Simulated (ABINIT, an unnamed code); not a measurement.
# Sr3AsN (Pm-3m): bands and cutoff in G0W0 with ABINIT, part 2 of 2

Wanted: a converged G0W0 gap of Sr3AsN (Pm-3m), or an estimate of the limit.

ABINIT 10.8.3; PBEsol and many-body steps on it, plane waves. Known limits of the many-body steps: not at the basis limit; screening runs away on this mesh; no spin-orbit coupling; coarse k mesh.

So far. Step 3 (Screening, 2×2×2 mesh, 55 bands, screening to 62.6 eV): Local fields lower ε∞ by 9 %. The value itself is an artefact of the mesh, where one narrow direct gap carries too much weight. Step 4 (55 bands, 62.6 eV): The gap on the mesh goes from 0.40 eV to 0.68 eV, a correction of +0.27 eV.

## 6. 116 bands, 114.3 eV

This step: G0W0 on PBEsol, plane waves, norm-conserving pseudopotentials.

Contents of run.abi:

```
acell 3*1.0 Angstrom
rprim 
  5.095669390000 0.000000000000 0.000000000000
  0.000000000000 5.095669390000 0.000000000000
  0.000000000000 0.000000000000 5.095669390000
ntypat 3
znucl 38 33 7
natom 5
typat 1 1 1 2 3
xred 
  0.000000000000 0.500000000000 0.500000000000
  0.500000000000 0.000000000000 0.500000000000
  0.500000000000 0.500000000000 0.000000000000
  0.000000000000 0.000000000000 0.000000000000
  0.500000000000 0.500000000000 0.500000000000
pp_dirpath "pseudos"
pseudos "Sr.upf, As.upf, N.upf"
ecut 44
ngkpt 2 2 2
nshiftk 1
shiftk 0 0 0
kptopt 1
chksymbreak 0
istwfk *1
occopt 1
irdwfk 1
optdriver 4
nband 116
gwcalctyp 0
ecutsigx 44
symsigma 1
nkptgw 1
kptgw 
  0.0000000000 0.0000000000 0.0000000000
bdgw 
  27 32
ecuteps 4.2
irdscr 1
ppmodel 1
indata_prefix "in"
outdata_prefix "out"
tmpdata_prefix "tmp"
```

On the command line:

```
$ OMP_NUM_THREADS=1 mpirun -n 4 abinit run.abi > log
```

Numbers of over 12 decimals in the logs are rounded to 6 here.

The program printed:

```text
.Version 10.8.3 of ABINIT. v10.8.2 released Aug 2026.

 Symmetries : space group Pm -3 m (#221); Bravais cP (primitive cubic)
[... echo of the input left out ...]
== DATASET  1 ==================================================================
-   mpi_nproc: 4, omp_nthreads: 1 (-1 if OMP is not activated)

--- !DatasetInfo
iteration_state: {dtset: 1, }
dimensions: {natom: 5, nkpt: 4, mband: 116, nsppol: 1, nspinor: 1, nspden: 1, mpw: 12533, }
cutoff_energies: {ecut:  44.0, pawecutdg:  -1.0, }
electrons: {nelect:   5.80000000E+01, charge:   0.00000000E+00, occopt:   1.00000000E+00, tsmear:   1.00000000E-02, }

 SIGMA: Calculation of the GW corrections

 Based on a program developped by R.W. Godby, V. Olevano, G. Onida, and L. Reining.
 Incorporated in ABINIT by V. Olevano, G.-M. Rignanese, and M. Torrent.
.Using double precision arithmetic ; gwpc =  8

[... cell and pseudopotentials left out ...]
--------------------------------------------------------------------------------

 ==== K-mesh for the wavefunctions ====
 Number of points in the irreducible wedge :     4
[... list of points left out ...]
 Together with 48 symmetry operations and time-reversal symmetry
 yields     8 points in the full Brillouin Zone.

 ==== Q-mesh for screening function ====
 Number of points in the irreducible wedge :     4
[... list of points left out ...]
 Together with 48 symmetry operations and time-reversal symmetry
 yields     8 points in the full Brillouin Zone.

 vcoul_init : cutoff-mode = AUXILIARY_FUNCTION
 q-points for optical limit:   1
     1)      0.000010    0.000020    0.000030
 setmesh: FFT mesh size selected  =    60x   60x   60
          total number of points  =       216000

 Number of electrons calculated from density =   58.0000; Expected =   58.0000
[...]
number of k-points in BZ                            8
 number of q-points in BZ                            8
 number of frequencies for dSigma/dE                 9
 frequency step for dSigma/dE [eV]                0.25
 number of omega for Sigma on real axis              0
 max omega for Sigma on real axis  [eV]           0.00
 zcut for avoiding poles [eV]                     0.10

 EPSILON^-1 parameters (SCR file):
 dimension of the eps^-1 matrix on file            365
 dimension of the eps^-1 matrix used               365
 number of plane-waves for wavefunctions         12533
 number of bands                                   116
 number of q-points in IBZ                           4
 number of frequencies                               2
 number of real frequencies                          1
 number of imag frequencies                          1

 matrix elements of self-energy operator (all in [eV])

 Perturbative Calculation

--- !SelfEnergy_ee
iteration_state: {dtset: 1, }
kpoint     : [   0.000,    0.000,    0.000, ]
spin       : 1
KS_gap     :    0.403
QP_gap     :    0.551
Delta_QP_KS:    0.148
data: !SigmaeeData |
     Band     E0 <VxcDFT>   SigX SigC(E0)      Z dSigC/dE  Sig(E)    E-E0       E
       27   6.452 -15.300 -18.259   3.462   0.750  -0.333 -14.923   0.377   6.829
       28   6.452 -15.300 -18.259   3.462   0.750  -0.333 -14.923   0.377   6.829
       29   6.452 -15.300 -18.259   3.462   0.750  -0.333 -14.923   0.377   6.829
       30   6.855  -9.771  -5.438  -3.678   0.802  -0.247  -9.245   0.525   7.380
       31   6.898  -8.375  -3.998  -3.809   0.807  -0.238  -7.916   0.459   7.357
       32   6.898  -8.375  -3.998  -3.809   0.807  -0.238  -7.916   0.459   7.357

== END DATASET(S) ==============================================================
================================================================================

 -outvars: echo values of variables after computation  --------
           etotal      0.0000000000E+00
            nband         116
             nkpt           4
          spgroup         221
 [... the other variables as echoed above ...]

 Calculation completed.
```

This step gave:

| Property | Result |
| --- | --- |
| G0W0 gap on the points computed | 0.5280 eV |
| starting gap on the mesh | 0.4030 eV |
| k of the valence top | 0, 0, 0 |
| k of the conduction bottom | 0, 0, 0 |
| Z at the valence top | 0.75 |
| Z at the conduction bottom | 0.807 |
| least direct G0W0 gap on the computed points | 0.5280 eV |

Against G0W0 in ABINIT (2×2×2 mesh, 55 bands, screening to 62.6 eV, Godby-Needs plasmon pole), the gap moves by −0.148 eV.

## 7. Screening, 2×2×2 mesh, 243 bands, screening to 176.9 eV

This step: RPA screening on PBEsol, plane waves, norm-conserving pseudopotentials.

Edit run.abi of step 6 so:

```diff
@@ -26,15 +26,8 @@
 irdwfk 1
-optdriver 4
-nband 116
-gwcalctyp 0
-ecutsigx 44
-symsigma 1
-nkptgw 1
-kptgw 
-  0.0000000000 0.0000000000 0.0000000000
-bdgw 
-  27 32
-ecuteps 4.2
-irdscr 1
-ppmodel 1
+optdriver 3
+nband 243
+ecuteps 6.5
+inclvkb 2
+awtr 1
+symchi 1
 indata_prefix "in"
```

The program printed:

```text
.Version 10.8.3 of ABINIT. v10.8.2 released Aug 2026.

 Symmetries : space group Pm -3 m (#221); Bravais cP (primitive cubic)
[... echo of the input left out ...]
== DATASET  1 ==================================================================
-   mpi_nproc: 4, omp_nthreads: 1 (-1 if OMP is not activated)

--- !DatasetInfo
iteration_state: {dtset: 1, }
dimensions: {natom: 5, nkpt: 4, mband: 243, nsppol: 1, nspinor: 1, nspden: 1, mpw: 12533, }
cutoff_energies: {ecut:  44.0, pawecutdg:  -1.0, }
[...]
--------------------------------------------------------------------------------
[... chi0 elements left out ...]
 For q-point:  0.000010 0.000020 0.000030
  dielectric constant = 173.5462
  dielectric constant without local fields = 191.5601

  Average fulfillment of the sum rule on Im[epsilon] for q-point    1 :     62.43  [%]
[... wings left out ...]
  q-point number  2        q = ( 0.500000, 0.000000, 0.000000) [r.l.u.]
--------------------------------------------------------------------------------
[... chi0 elements left out ...]
  Average fulfillment of the sum rule on Im[epsilon] for q-point    2 :     65.59  [%]

 [... 2 further q-points ...]
```

This step gave:

```yaml
eps_infinity_with_local_fields_on_this_mesh_along_the_program_s_q_direction: 173.5
the_same_without_local_fields: 191.6
plasma_frequency: 24.59 eV
plane_waves_in_the_screening_matrix: 739
```

## 8. 243 bands, 176.9 eV

This step: G0W0 on PBEsol, plane waves, norm-conserving pseudopotentials.

Edit run.abi of step 7 so:

```diff
@@ -26,8 +26,15 @@
 irdwfk 1
-optdriver 3
+optdriver 4
 nband 243
+gwcalctyp 0
+ecutsigx 44
+symsigma 1
+nkptgw 1
+kptgw 
+  0.0000000000 0.0000000000 0.0000000000
+bdgw 
+  27 32
 ecuteps 6.5
-inclvkb 2
-awtr 1
-symchi 1
+irdscr 1
+ppmodel 1
 indata_prefix "in"
```

The program printed:

```text
.Version 10.8.3 of ABINIT. v10.8.2 released Aug 2026.

 Symmetries : space group Pm -3 m (#221); Bravais cP (primitive cubic)
[... echo of the input left out ...]
== DATASET  1 ==================================================================
-   mpi_nproc: 4, omp_nthreads: 1 (-1 if OMP is not activated)

--- !DatasetInfo
iteration_state: {dtset: 1, }
dimensions: {natom: 5, nkpt: 4, mband: 243, nsppol: 1, nspinor: 1, nspden: 1, mpw: 12533, }
cutoff_energies: {ecut:  44.0, pawecutdg:  -1.0, }
[...]
30   6.855  -9.771  -5.438  -3.957   0.800  -0.250  -9.469   0.301   7.156
       31   6.898  -8.375  -3.998  -4.067   0.806  -0.241  -8.125   0.250   7.148
       32   6.898  -8.375  -3.998  -4.067   0.806  -0.241  -8.125   0.250   7.148

== END DATASET(S) ==============================================================
================================================================================

 -outvars: echo values of variables after computation  --------
           etotal      0.0000000000E+00
            nband         243
             nkpt           4
          spgroup         221
 [... the other variables as echoed above ...]

 Calculation completed.
```

This step gave:

```
G0W0 gap on the points computed              : 0.617 eV
starting gap on the mesh                     : 0.4030 eV
k of the valence top                         : 0, 0, 0
k of the conduction bottom                   : 0, 0, 0
least direct G0W0 gap on the computed points : 0.617 eV
```

Against G0W0 in ABINIT (2×2×2 mesh, 116 bands, screening to 114.3 eV, Godby-Needs plasmon pole), the gap moves by +0.089 eV.

## 9. Side by side

| run | mesh | bands | screening cutoff (eV) | DFT gap (eV) | gap on the mesh (eV) | direct (eV) | ε∞ used |
| --- | --- | --- | --- | --- | --- | --- | --- |
| 55 bands, 62.6 eV | 2×2×2 | 55 | 62.6 | 0.403 | 0.676 | 0.676 | 173.38 |
| 116 bands, 114.3 eV | 2×2×2 | 116 | 114.3 | 0.403 | 0.528 | 0.528 | 173.40 |
| 243 bands, 176.9 eV | 2×2×2 | 243 | 176.9 | 0.403 | 0.617 | 0.617 | 173.55 |

## 10. What came out

| Item | Value |
| --- | --- |
| 55 bands, 62.6 eV | 0.676 eV |
| 116 bands, 114.3 eV | 0.528 eV |
| 243 bands, 176.9 eV | 0.617 eV |
| known limits | not at the basis limit; screening runs away on this mesh; no spin-orbit coupling; coarse k mesh |

What this shows: From the first rung to the last the gap moves by −0.06 eV. The gap turns back along the series, so no limit is drawn from it. In the G0W0 runs levels were corrected at 1 k point alone, so a gap called «on the mesh» is the least over those, and an edge elsewhere would be missed. The 2×2×2 mesh is coarse for this cell, which bears on the long-range parts of exchange and screening. On this mesh the RPA ε∞ passes 90, more than nearly any semiconductor shows; a coarse mesh does this where one point with a narrow direct gap carries much weight. The screening is then too strong, and the G0W0 gap should not be taken as the material's. The many-body steps are scalar-relativistic: spin-orbit coupling is not in them.

[Paths, hosts, dates, memory and timing lines, banners, echoed tables and standing remarks are left out of the program output.]

[Logs are printed without paths, hosts, clocks, repeated set-up lines and the standing remarks that a program may print on its own settings, such as how far it seeks lower states.]

[Runs of the session that timed out or met a known fault of the program may be left out.]

[Hosts, paths, dates, database ids (printed as entryN), source tags and the programs' standing remarks are cut or masked in the printed files.]

[G0W0 gaps are taken among the corrected bands and points alone; a level outside them can change the order at an edge.]

[Where the unnamed code stands beside ABINIT at settings called matched, ABINIT's density can come from a denser mesh and the files from another edition; pairs whose starting gaps differed by over 0.03 eV were left out, so agreement reads better than it is.]
